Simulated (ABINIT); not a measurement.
## ZrSe2 (P-3m1): a self-consistent loop beyond G0W0, cycle by cycle

How far does self-consistency move the gap of ZrSe2 (P-3m1)?

Program: ABINIT 10.8.3. Level of theory: PBE and many-body steps on it, plane waves. Results are calculated unless marked as measured.

**What was measured.**

- Gap 1.2 eV: fundamental indirect gap, quoted from earlier experiment; bulk crystal (quoted in “Stress-Tuned Optical Transitions in Layered 1T-MX2 (M= Hf, Zr, Sn; X= S, Se) Crystals”, 2022, arxiv:2210.12074).

### Step 1. Starting point

The structure is trigonal, space group P-3m1 (No. 164). The conventional cell has a = 3.766 Å, b = 3.766 Å, c = 6.150 Å, α = 90.00°, β = 90.00°, γ = 120.00°. Zr has 6 Se at 2.69 Å nearest. Nearest to Se lie 3 Zr at 2.69 Å. Farther neighbours and most contacts between anions are not listed.

 The runs that relaxed it are not among those shown.

### Step 2. Empty states on the mesh, 3×3×2 mesh, 227 bands

This step: ABINIT 10.8.3; DFT, PBE, plane waves, norm-conserving pseudopotentials.

The sums over transitions need many empty states on a uniform mesh; this step solves for them.

File run.abi:

```
acell 3*1.0 Angstrom
rprim 
  3.765999999623 0.000000000087 0.000000000000
  -1.882999999887 3.261451670282 0.000000000000
  0.000000000000 0.000000000000 6.150000000000
ntypat 2
znucl 40 34
natom 3
typat 1 2 2
xred 
  -0.000000000000 -0.000000000000 0.000000000000
  0.666666666667 0.333333333333 0.741954167904
  0.333333333333 0.666666666667 0.258045832096
pp_dirpath "pseudos"
pseudos "Zr.upf, Se.upf"
ecut 39
ngkpt 3 3 2
nshiftk 1
shiftk 0 0 0
kptopt 1
chksymbreak 0
irdden 1
istwfk *1
nband 227
prtvol 0
optdriver 6
gwr_task "HDIAGO"
paral_kgb 0
occopt 1
indata_prefix "in"
outdata_prefix "out"
tmpdata_prefix "tmp"
```

Command:

```console
$ OMP_NUM_THREADS=1 mpirun -n 8 abinit run.abi > log
```

The log of the run:

```text
.Version 10.8.3 of ABINIT. v10.8.2 released Aug 2026.

 Symmetries : space group P-3 m 1 (#164); Bravais hP (primitive hexag.)
[... echo of the input left out ...]
== DATASET  1 ==================================================================
-   mpi_nproc: 8, omp_nthreads: 1 (-1 if OMP is not activated)

--- !DatasetInfo
iteration_state: {dtset: 1, }
dimensions: {natom: 3, nkpt: 6, mband: 227, nsppol: 1, nspinor: 1, nspden: 1, mpw: 5958, }
cutoff_energies: {ecut:  39.0, pawecutdg:  -1.0, }
[...]
Indirect band gap semiconductor
 Fundamental gap:     0.472 (eV)
   VBM:     5.361 (eV) at k: [ 0.0000E+00,  0.0000E+00,  0.0000E+00]
   CBM:     5.833 (eV) at k: [ 3.3333E-01,  0.0000E+00,  5.0000E-01]
 Direct gap:         1.017 (eV) at k: [ 0.0000E+00,  0.0000E+00,  0.0000E+00]

== END DATASET(S) ==============================================================
================================================================================

 -outvars: echo values of variables after computation  --------
           etotal      0.0000000000E+00
            nband         227
             nkpt           6
          spgroup         164
 [... the other variables as echoed above ...]

 Calculation completed.
```

The job ended after 2.3 min (8 MPI ranks of Arm Neoverse V1, shared host; peak memory 14 GiB; 19 min of CPU time).

This step gave:

```
gap                                                           : 0.4718 eV
k of the valence top                                          : 0, 0, 0
k of the conduction bottom                                    : 0.3333, 0, 0.5
least direct gap                                              : 1.017 eV
k points computed                                             : 6
lowest point of the top converged band, above the valence top : 98.2936 eV
```

On this mesh the gap is 0.472 eV.

The density comes from a self-consistent run that is not shown.

### Step 3. Screening, 3×3×2 mesh, 219 bands, screening to 163.3 eV

The RPA dielectric matrix is built and inverted for each q.

This step: RPA screening on PBE, plane waves, norm-conserving pseudopotentials.

run.abi, as its differences from that of step 2:

```diff
@@ -21,10 +21,11 @@
 chksymbreak 0
-irdden 1
 istwfk *1
-nband 227
-prtvol 0
-optdriver 6
-gwr_task "HDIAGO"
-paral_kgb 0
 occopt 1
+irdwfk 1
+optdriver 3
+nband 219
+ecuteps 6
+inclvkb 2
+awtr 1
+symchi 1
 indata_prefix "in"
```

The log of the run:

```text
.Version 10.8.3 of ABINIT. v10.8.2 released Aug 2026.

 Symmetries : space group P-3 m 1 (#164); Bravais hP (primitive hexag.)
[... echo of the input left out ...]
== DATASET  1 ==================================================================
-   mpi_nproc: 8, omp_nthreads: 1 (-1 if OMP is not activated)

--- !DatasetInfo
iteration_state: {dtset: 1, }
dimensions: {natom: 3, nkpt: 6, mband: 219, nsppol: 1, nspinor: 1, nspden: 1, mpw: 5958, }
cutoff_energies: {ecut:  39.0, pawecutdg:  -1.0, }
electrons: {nelect:   4.40000000E+01, charge:   0.00000000E+00, occopt:   1.00000000E+00, tsmear:   1.00000000E-02, }

 SCREENING: Calculation of the susceptibility and dielectric matrices

 Based on a program developped by R.W. Godby, V. Olevano, G. Onida, and L. Reining.
 Incorporated in ABINIT by V. Olevano, G.-M. Rignanese, and M. Torrent.
.Using double precision arithmetic ; gwpc =  8

[... cell and pseudopotentials left out ...]
--------------------------------------------------------------------------------

 ==== K-mesh for the wavefunctions ====
 Number of points in the irreducible wedge :     6
[... list of points left out ...]
 Together with 12 symmetry operations and time-reversal symmetry
 yields    18 points in the full Brillouin Zone.

 ==== Q-mesh for the screening function ====
 Number of points in the irreducible wedge :     6
[... list of points left out ...]
 Together with 12 symmetry operations and time-reversal symmetry
 yields    18 points in the full Brillouin Zone.

 setmesh: FFT mesh size selected  =    25x   25x   45
          total number of points  =        28125

 vcoul_init : cutoff-mode = AUXILIARY_FUNCTION
 q-points for optical limit:   1
     1)      0.000010    0.000020    0.000030

- screening: taking advantage of time-reversal symmetry
- Maximum band index for partially occupied states nbvw = 22
- Remaining bands to be divided among processors   nbcw = 197
- Number of bands treated by each node ~24

 Number of electrons calculated from density =   44.0000; Expected =   44.0000
 average of density, n =  0.086316
 r_s =    1.4037
 omega_plasma =   28.3400 [eV]

 calculating chi0 at frequencies [eV] :
  1    0.000000E+00    0.000000E+00
  2    0.000000E+00    2.834004E+01

--------------------------------------------------------------------------------
  q-point number  1        q = ( 0.000000, 0.000000, 0.000000) [r.l.u.]
--------------------------------------------------------------------------------
[... chi0 elements left out ...]
 For q-point:  0.000010 0.000020 0.000030
  dielectric constant =  33.1683
  dielectric constant without local fields =  38.2726

  Average fulfillment of the sum rule on Im[epsilon] for q-point    1 :     75.49  [%]
[... wings left out ...]
  q-point number  2        q = ( 0.333333, 0.000000, 0.000000) [r.l.u.]
--------------------------------------------------------------------------------
[... chi0 elements left out ...]
  Average fulfillment of the sum rule on Im[epsilon] for q-point    2 :     79.52  [%]

 [... 4 further q-points ...]
```

It took 37 s on 8 MPI ranks; peak memory 1.9 GiB; 4.9 min of CPU time.

This step gave:

- ε∞ with local fields, on this mesh, along the program's q direction: 33.17
- the same without local fields: 38.27
- plasma frequency: 28.34 eV
- plane waves in the screening matrix: 373

Local fields lower ε∞ by 13 %. On a Γ-centred mesh this coarse the value itself is usually too large, while a short band sum pulls it down.

### Step 4. G0W0

The self-energy is evaluated for the states that the input lists, and the levels follow from it, in one-shot runs by the linearised quasiparticle equation.

This step: G0W0 on PBE, plane waves, norm-conserving pseudopotentials.

run.abi, as its differences from that of step 3:

```diff
@@ -24,8 +24,17 @@
 irdwfk 1
-optdriver 3
+optdriver 4
 nband 219
+gwcalctyp 0
+ecutsigx 39
+symsigma 1
+nkptgw 2
+kptgw 
+  0.0000000000 0.0000000000 0.0000000000
+  0.3333333333 0.0000000000 0.5000000000
+bdgw 
+  20 24
+  21 24
 ecuteps 6
-inclvkb 2
-awtr 1
-symchi 1
+irdscr 1
+ppmodel 1
 indata_prefix "in"
```

The log of the run:

```text
.Version 10.8.3 of ABINIT. v10.8.2 released Aug 2026.

 Symmetries : space group P-3 m 1 (#164); Bravais hP (primitive hexag.)
[... echo of the input left out ...]
== DATASET  1 ==================================================================
-   mpi_nproc: 8, omp_nthreads: 1 (-1 if OMP is not activated)

--- !DatasetInfo
iteration_state: {dtset: 1, }
dimensions: {natom: 3, nkpt: 6, mband: 219, nsppol: 1, nspinor: 1, nspden: 1, mpw: 5958, }
cutoff_energies: {ecut:  39.0, pawecutdg:  -1.0, }
electrons: {nelect:   4.40000000E+01, charge:   0.00000000E+00, occopt:   1.00000000E+00, tsmear:   1.00000000E-02, }

 SIGMA: Calculation of the GW corrections

 Based on a program developped by R.W. Godby, V. Olevano, G. Onida, and L. Reining.
 Incorporated in ABINIT by V. Olevano, G.-M. Rignanese, and M. Torrent.
.Using double precision arithmetic ; gwpc =  8

[... cell and pseudopotentials left out ...]
--------------------------------------------------------------------------------

 ==== K-mesh for the wavefunctions ====
 Number of points in the irreducible wedge :     6
[... list of points left out ...]
 Together with 12 symmetry operations and time-reversal symmetry
 yields    18 points in the full Brillouin Zone.

 ==== Q-mesh for screening function ====
 Number of points in the irreducible wedge :     6
[... list of points left out ...]
 Together with 12 symmetry operations and time-reversal symmetry
 yields    18 points in the full Brillouin Zone.

 vcoul_init : cutoff-mode = AUXILIARY_FUNCTION
 q-points for optical limit:   1
     1)      0.000010    0.000020    0.000030
 setmesh: FFT mesh size selected  =    36x   36x   72
          total number of points  =        93312

 Number of electrons calculated from density =   44.0000; Expected =   44.0000
 average of density, n =  0.086316
 r_s =    1.4037
 omega_plasma =   28.3400 [eV]

 === KS Band Gaps ===
  >>>> For spin  1
   Minimum direct gap =   1.0175 [eV], located at k-point      :   0.0000  0.0000  0.0000
   Fundamental gap    =   0.4718 [eV], Top of valence bands at :   0.0000  0.0000  0.0000
                                       Bottom of conduction at :   0.3333  0.0000  0.5000
 SIGMA fundamental parameters:
 PLASMON POLE MODEL  1
 number of plane-waves for SigmaX                 5907
 number of plane-waves for SigmaC and W            373
 number of plane-waves for wavefunctions          5907
 number of bands                                   219
 number of independent spin polarizations            1
 number of spinorial components                      1
 number of k-points in IBZ                           6
 number of q-points in IBZ                           6
 number of symmetry operations                      12
 number of k-points in BZ                           18
 number of q-points in BZ                           18
 number of frequencies for dSigma/dE                 9
 frequency step for dSigma/dE [eV]                0.25
 number of omega for Sigma on real axis              0
 max omega for Sigma on real axis  [eV]           0.00
 zcut for avoiding poles [eV]                     0.10

 EPSILON^-1 parameters (SCR file):
 dimension of the eps^-1 matrix on file            373
 dimension of the eps^-1 matrix used               373
 number of plane-waves for wavefunctions          5907
 number of bands                                   219
 number of q-points in IBZ                           6
 number of frequencies                               2
 number of real frequencies                          1
 number of imag frequencies                          1

 matrix elements of self-energy operator (all in [eV])

 Perturbative Calculation

--- !SelfEnergy_ee
iteration_state: {dtset: 1, }
kpoint     : [   0.000,    0.000,    0.000, ]
spin       : 1
KS_gap     :    1.017
QP_gap     :    2.526
Delta_QP_KS:    1.509
data: !SigmaeeData |
     Band     E0 <VxcDFT>   SigX SigC(E0)      Z dSigC/dE  Sig(E)    E-E0       E
       20   5.323 -14.283 -17.553   1.898   0.788  -0.269 -15.364  -1.082   4.241
       21   5.323 -14.283 -17.553   1.898   0.788  -0.269 -15.364  -1.082   4.241
       22   5.361 -14.154 -17.165   1.714   0.788  -0.270 -15.176  -1.022   4.340
       23   6.379 -13.953  -8.204  -5.126   0.781  -0.280 -13.466   0.487   6.866
       24   6.379 -13.953  -8.204  -5.126   0.781  -0.280 -13.466   0.487   6.866

--- !SelfEnergy_ee
iteration_state: {dtset: 1, }
kpoint     : [   0.333,    0.000,    0.500, ]
spin       : 1
KS_gap     :    1.575
QP_gap     :    2.760
Delta_QP_KS:    1.185
data: !SigmaeeData |
     Band     E0 <VxcDFT>   SigX SigC(E0)      Z dSigC/dE  Sig(E)    E-E0       E
       21   4.146 -13.339 -16.552   1.983   0.784  -0.276 -14.303  -0.964   3.181
       22   4.258 -13.675 -16.777   1.895   0.785  -0.275 -14.622  -0.947   3.310
       23   5.833 -13.008  -8.243  -4.463   0.788  -0.269 -12.770   0.238   6.071
       24   7.752 -14.875  -8.837  -5.476   0.769  -0.301 -14.444   0.431   8.184

== END DATASET(S) ==============================================================
================================================================================

 -outvars: echo values of variables after computation  --------
           etotal      0.0000000000E+00
            nband         219
             nkpt           6
          spgroup         164
 [... the other variables as echoed above ...]

 Calculation completed.
```

The job ended after 18 s (8 MPI ranks; peak memory 1.8 GiB).

Numbers from this step:

```
G0W0 gap on the points computed              : 1.731 eV
starting gap on the mesh                     : 0.4718 eV
k of the valence top                         : 0, 0, 0
k of the conduction bottom                   : 0.3333, 0, 0.5
Z at the valence top                         : 0.788
Z at the conduction bottom                   : 0.788
least direct G0W0 gap on the computed points : 2.526 eV
```

The gap on the mesh goes from 0.47 eV to 1.73 eV, a correction of +1.26 eV.

### Step 5. evGW0, cycle 1

This step: evGW0 on PBE, plane waves, norm-conserving pseudopotentials.

run.abi, as its differences from that of step 4:

```diff
@@ -26,12 +26,20 @@
 nband 219
-gwcalctyp 0
+gwcalctyp 10
 ecutsigx 39
 symsigma 1
-nkptgw 2
+nkptgw 6
 kptgw 
   0.0000000000 0.0000000000 0.0000000000
+  0.3333333333 0.0000000000 0.0000000000
+  0.3333333333 0.3333333333 0.0000000000
+  0.0000000000 0.0000000000 0.5000000000
   0.3333333333 0.0000000000 0.5000000000
+  0.3333333333 0.3333333333 0.5000000000
 bdgw 
-  20 24
-  21 24
+  17 27
+  17 27
+  17 27
+  17 27
+  17 27
+  17 27
 ecuteps 6
```

The log of the run:

```text
.Version 10.8.3 of ABINIT. v10.8.2 released Aug 2026.

 Symmetries : space group P-3 m 1 (#164); Bravais hP (primitive hexag.)
[... echo of the input left out ...]
== DATASET  1 ==================================================================
-   mpi_nproc: 8, omp_nthreads: 1 (-1 if OMP is not activated)

--- !DatasetInfo
iteration_state: {dtset: 1, }
dimensions: {natom: 3, nkpt: 6, mband: 219, nsppol: 1, nspinor: 1, nspden: 1, mpw: 5958, }
cutoff_energies: {ecut:  39.0, pawecutdg:  -1.0, }
electrons: {nelect:   4.40000000E+01, charge:   0.00000000E+00, occopt:   1.00000000E+00, tsmear:   1.00000000E-02, }

 SIGMA: Calculation of the GW corrections

 Based on a program developped by R.W. Godby, V. Olevano, G. Onida, and L. Reining.
 Incorporated in ABINIT by V. Olevano, G.-M. Rignanese, and M. Torrent.
.Using double precision arithmetic ; gwpc =  8

[... cell and pseudopotentials left out ...]
--------------------------------------------------------------------------------

 ==== K-mesh for the wavefunctions ====
 Number of points in the irreducible wedge :     6
[... list of points left out ...]
 Together with 12 symmetry operations and time-reversal symmetry
 yields    18 points in the full Brillouin Zone.

 ==== Q-mesh for screening function ====
 Number of points in the irreducible wedge :     6
[... list of points left out ...]
 Together with 12 symmetry operations and time-reversal symmetry
 yields    18 points in the full Brillouin Zone.

 vcoul_init : cutoff-mode = AUXILIARY_FUNCTION
 q-points for optical limit:   1
     1)      0.000010    0.000020    0.000030
 setmesh: FFT mesh size selected  =    36x   36x   72
          total number of points  =        93312

 Number of electrons calculated from density =   44.0000; Expected =   44.0000
[...]
KS_gap     :    1.575
QP_gap     :    2.760
Delta_QP_KS:    1.185
data: !SigmaeeData |
     Band     E_DFT   <VxcDFT>   E(N-1)  <Hhartree>   SigX  SigC[E(N-1)]    Z     dSigC/dE  Sig[E(N)]  DeltaE  E(N)_pert E(N)_diago
[...]
--- !SelfEnergy_ee
iteration_state: {dtset: 1, }
kpoint     : [   0.333,    0.333,    0.500, ]
spin       : 1
KS_gap     :    3.896
QP_gap     :    5.153
Delta_QP_KS:    1.256
data: !SigmaeeData |
     Band     E_DFT   <VxcDFT>   E(N-1)  <Hhartree>   SigX  SigC[E(N-1)]    Z     dSigC/dE  Sig[E(N)]  DeltaE  E(N)_pert E(N)_diago
[...]
26    10.243   -15.486    10.243    25.729   -10.058    -4.912     0.779    -0.284   -15.085     0.401    10.644    10.758
       27    10.243   -15.486    10.243    25.729   -10.058    -4.912     0.779    -0.284   -15.085     0.401    10.644    10.758

 New Fermi energy :        1.874043E-01 Ha ,    5.099530E+00 eV

 === QP Band Gaps ===
  >>>> For spin  1
   Minimum direct gap =   2.9382 [eV], located at k-point      :   0.0000  0.0000  0.0000
   Fundamental gap    =   2.0708 [eV], Top of valence bands at :   0.0000  0.0000  0.0000
                                       Bottom of conduction at :   0.3333  0.0000  0.5000

 writing QP data on file : out_QPS

 Convergence of QP corrections
 >>>>> For spin  1 <<<<<
.  kptgw no:  1; Maximum DeltaE = ( -12.935   0.000) for band index:  5
.  kptgw no:  2; Maximum DeltaE = (  -0.943   0.001) for band index:  6
.  kptgw no:  3; Maximum DeltaE = (  -0.857  -0.000) for band index:  6
.  kptgw no:  4; Maximum DeltaE = (  -0.933   0.001) for band index:  6
.  kptgw no:  5; Maximum DeltaE = (   0.485  -0.000) for band index:  5
.  kptgw no:  6; Maximum DeltaE = (   0.164   0.000) for band index:  4

== END DATASET(S) ==============================================================
================================================================================

 -outvars: echo values of variables after computation  --------
           etotal      0.0000000000E+00
            nband         219
             nkpt           6
          spgroup         164
 [... the other variables as echoed above ...]

 Calculation completed.
```

Elapsed: 1.8 min, on 8 MPI ranks; peak memory 2.6 GiB.

Numbers from this step:

```yaml
quasiparticle_gap_on_the_mesh: 2.071 eV
gap_of_the_density_functional_on_the_mesh: 0.4718 eV
k_of_the_valence_top: 0, 0, 0
k_of_the_conduction_bottom: 0.3333, 0, 0.5
z_at_the_valence_top: 0.788
z_at_the_conduction_bottom: 0.788
least_direct_quasiparticle_gap_on_the_computed_points: 2.938 eV
```

Against G0W0 in ABINIT (3×3×2 mesh, 219 bands, screening to 163.3 eV, Godby-Needs plasmon pole), the gap moves by +0.340 eV. This first cycle still uses the starting levels; it takes the full correction, at all points of the mesh, and its linearised value is 1.731 eV.

### Step 6. evGW0, cycle 2

The corrected levels of the last cycle go back in.

run.abi, as its differences from that of step 5:

```diff
@@ -47,2 +47,3 @@
 ppmodel 1
+irdqps 1
 indata_prefix "in"
```

The log of the run:

```text
.Version 10.8.3 of ABINIT. v10.8.2 released Aug 2026.

 Symmetries : space group P-3 m 1 (#164); Bravais hP (primitive hexag.)
[... echo of the input left out ...]
== DATASET  1 ==================================================================
-   mpi_nproc: 8, omp_nthreads: 1 (-1 if OMP is not activated)

--- !DatasetInfo
iteration_state: {dtset: 1, }
dimensions: {natom: 3, nkpt: 6, mband: 219, nsppol: 1, nspinor: 1, nspden: 1, mpw: 5958, }
cutoff_energies: {ecut:  39.0, pawecutdg:  -1.0, }
[...]
.  kptgw no:  4; Maximum DeltaE = (  -0.057  -0.002) for band index:  5
.  kptgw no:  5; Maximum DeltaE = (  -0.086   0.001) for band index:  5
.  kptgw no:  6; Maximum DeltaE = (  -0.032  -0.000) for band index:  4

== END DATASET(S) ==============================================================
================================================================================

 -outvars: echo values of variables after computation  --------
           etotal      0.0000000000E+00
            nband         219
             nkpt           6
          spgroup         164
 [... the other variables as echoed above ...]

 Calculation completed.
```

Run time: 1.8 min. Hardware: 8 MPI ranks; peak memory 2.6 GiB; 15 min of CPU time.

Numbers from this step:

```
quasiparticle gap on the mesh                         : 1.878 eV
gap of the density functional on the mesh             : 0.4718 eV
k of the valence top                                  : 0, 0, 0
k of the conduction bottom                            : 0.3333, 0, 0.5
least direct quasiparticle gap on the computed points : 2.705 eV
```

Against the cycle before, the gap moves by −0.193 eV.

[end of part 1 of 3]

[Paths, hosts, dates, memory and timing lines, banners, echoed tables and standing remarks are left out of the program output.]

[Logs are printed without paths, hosts, clocks, repeated set-up lines and the standing remarks that a program may print on its own settings, such as how far it seeks lower states.]

[Runs of the session that timed out or met a known fault of the program may be left out.]

[Hosts, paths, dates, database ids (printed as entryN), source tags and the programs' standing remarks are cut or masked in the printed files.]

[G0W0 gaps are taken among the corrected bands and points alone; a level outside them can change the order at an edge.]

[Where the unnamed code stands beside ABINIT at settings called matched, ABINIT's density can come from a denser mesh and the files from another edition; pairs whose starting gaps differed by over 0.03 eV were left out, so agreement reads better than it is.]
